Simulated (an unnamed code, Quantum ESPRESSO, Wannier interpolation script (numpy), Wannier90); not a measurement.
# Berry curvature and Hall response of Fe4N, part 3 of 3

How large a transverse current does the Berry curvature of Fe4N drive, and how does it follow the filling?

Quantum ESPRESSO and Wannier90; PBE, plane waves, spinors with spin–orbit coupling; Wannier interpolation.

So far. Step 8 (Berry-phase sums): On the meshes from coarse to fine the spin Hall component z:xy at 300 K reads -4, -2 and -8 (hbar/e) S/cm. The value is small, and the last step changes it by about 5.

**9. Spin Hall conductivity by postw90**

Level of this step: PBE plane-wave DFT on spinors with spin-orbit coupling, PseudoDojo norm-conserving fully relativistic potentials; Wannier interpolation, rigid bands, intrinsic parts; majority spin along the axis (Wannier90).

postw90 gives one component by its own formula, as a check of size and sign.

File w.win:

```
(the same file with)
berry = true
berry_task = shc
shc_method = qiao
berry_kmesh = 16 16 16
shc_alpha = 1
shc_beta = 2
shc_gamma = 3
kubo_adpt_smr = false
kubo_smr_fixed_en_width = 0.05
fermi_energy_min = 18.1060
fermi_energy_max = 20.1060
fermi_energy_step = 0.1
```

Launch:

```
$ OMP_NUM_THREADS=1 mpirun -n 8 postw90.x w > shc.out
```

Output:

```text
[excerpt: banners, tables of k-points and intermediate centres left out]
                                    SYSTEM
                                    ------
                              Lattice Vectors (Ang)
                    a_1     3.673673   0.000000   0.000000
                    a_2     0.000000   3.673673   0.000000
                    a_3     0.000000   0.000000   3.673673
                   Unit Cell Volume:      49.57943  (Ang^3)
                        Reciprocal-Space Vectors (Ang^-1)
                    b_1     1.710328   0.000000   0.000000
                    b_2     0.000000   1.710328   0.000000
                    b_3     0.000000   0.000000   1.710328
 *----------------------------------------------------------------------------*
 |   Site       Fractional Coordinate          Cartesian Coordinate (Ang)     |
 +----------------------------------------------------------------------------+
 | fe   1   0.00000   0.50000   0.50000   |    0.00000   1.83684   1.83684    |
 | fe   2   0.50000   0.50000   0.00000   |    1.83684   1.83684   0.00000    |
 | fe   3   0.50000   0.00000   0.50000   |    1.83684   0.00000   1.83684    |
 | fe   4   0.00000   0.00000   0.00000   |    0.00000   0.00000   0.00000    |
 | n    1   0.50000   0.50000   0.50000   |    1.83684   1.83684   1.83684    |
 *----------------------------------------------------------------------------*
 *-------------------------------- POSTW90 -----------------------------------*
 |  Number of Wannier Functions               :                80             |
 |  Number of electrons per state             :                 1             |
 |  Scissor shift applied to conduction bands :             0.000             |
 |  Number of valence bands                   :       not defined             |
[... cut ...]
 +----------------------------------------------------------------------------+
 | Completeness relation is fully satisfied [Eq. (B1), PRB 56, 12847 (1997)]  |
 +----------------------------------------------------------------------------+
 |                  b_k Vectors (Ang^-1) and Weights (Ang^2)                  |
 |                  ----------------------------------------                  |
 |            No.         b_k(x)      b_k(y)      b_k(z)        w_b           |
 |            ---        --------------------------------     --------        |
 +----------------------------------------------------------------------------+
 |                           b_k Directions (Ang^-1)                          |
 |                           -----------------------                          |
 |            No.           x           y           z                         |
 |            ---        --------------------------------                     |
 +----------------------------------------------------------------------------+
 Reading restart information from file w.chk :
 written on   at 02:47:24 ... done
 Reading overlaps from w.mmn in get_AA_R
 Reading spin matrices from w.spn in get_SS_R : Created
 Reading spin matrices from w.spn in get_SHC_R : Created
 Reading overlaps from w.mmn in get_SHC_R
 Properties calculated in module  b e r r y
   * Spin Hall Conductivity
     Qiao's SHC (Phys.Rev.B 98.214402)
     Fermi energy scan
 Calculation started
   k-points       wall      diff
 Interpolation grid: 16 16 16
 Using fixed smearing
       fixed smearing width    0.050 eV
 Output data files related to Spin Hall conductivity:
   * w-shc-fermiscan.dat
 All done: postw90 exiting
[key lines of the parts left out:]
|  Fermi energy     :      21 steps from   18.106 to   20.106 eV             |
```

T = 0 K, mesh [16, 16, 16]. Table of spin Hall conductivity, z:xy by shift of the Fermi energy, zero at the Fermi energy typed for the model:

```tsv
shift of the Fermi energy (eV)	spin Hall conductivity, z:xy ((hbar/e) S/cm)
-1.000	37
-0.900	418
-0.800	0.8
-0.700	-106
-0.600	-139
-0.500	37.9
-0.400	-54.1
-0.300	-137
-0.200	-88.4
-0.100	-341
0.000	-125
0.100	-410
0.200	-131
0.300	-174
0.400	-195
0.500	-216
0.600	-130
0.700	-201
0.800	-108
0.900	-213
1.000	-43.2
```

The scan is centred on the Fermi energy typed for the model. At zero temperature and on this coarse mesh it is a rough check: at zero shift it gives -125, and the dense sum at 300 K gave -7.7 for this component. The two also damp close pairs of states differently (0.05 and 0.02 eV), which matters where spin–orbit splittings are that small.

**10. By hand**

The volume an atom is 9.92 Å³, and its cube root, d = 2.15 Å, serves as a length scale. One conductance quantum over that length gives (e²/h)/d = 3.874×10⁻⁵ S / 2.15×10⁻⁸ cm = 1802 S/cm. The computed -1238 S/cm is -0.69 of that. For a sample with a resistivity of 50 μΩ cm (σ = 2×10⁴ S/cm, a value assumed for the example) the Hall angle would be -1238/20000 = -6.2 %.

**11. Summary of results**

| Quantity | Value |
| --- | --- |
| state | ferromagnetic |
| anomalous Hall conductivity at 300 K (yz, zx, xy) | 0, 0, -1238 S/cm |
| anomalous Nernst conductivity at 300 K | 0, 0, -2.2 A/(m K), in doubt |
| spin Hall conductivity z:xy (spin:current,field) at 300 K | -8 (hbar/e) S/cm |
| Wannier functions | 80, miss along the path 7 meV r.m.s. near the Fermi energy |

**Reading.** At 300 K the intrinsic Hall conductivity along the spin axis is -1238 S/cm. The spin Hall conductivity z:xy is -8 (hbar/e) S/cm (in doubt, see below). In doubt: the Nernst value (not converged in the mesh) and the spin Hall value (on the coarsest mesh the averaging over the point group removed a part that isn't small against it). A shift of the Fermi energy by ±0.1 eV moves the largest component between -1507 and -923 S/cm. The curvature is concentrated in small spots (up to 3667 Å² on the map), which is why the sums need dense meshes. The search found 1 touching points with a Chern number within 0.2 eV of the Fermi energy; their charges sum to +1, so the list is not whole. In the results only the spin Hall component with the spin along the moments is given; where spin–orbit splittings are small, it also hangs on the damping of close pairs (0.02 eV here). Only the intrinsic part is computed; wherever there are carriers, scattering adds side-jump and skew parts of either sign. The typed magnetic state was kept; it was not shown to be the lowest, and a real sample may order otherwise. The cell comes from a database of computed structures and need not be a phase that has been made.

[Logs and program files are shortened in this print: banners, set-up blocks, solver, clock and traceback lines can be left out without a mark of their own.]

[Logs are printed without paths, hosts, clocks, repeated set-up lines and the standing remarks that a program may print on its own settings, such as how far it seeks lower states.]

[Hosts, paths, dates, database ids (printed as entryN), source tags and the programs' standing remarks are cut or masked in the printed files.]

[Where a cell is said to come from a database of computed structures, the database is the Materials Project.]

[Lattice constants of own cells that a recipe calls measured were typed without a cited source.]

[This study's Quantum ESPRESSO runs used version 7.5.]
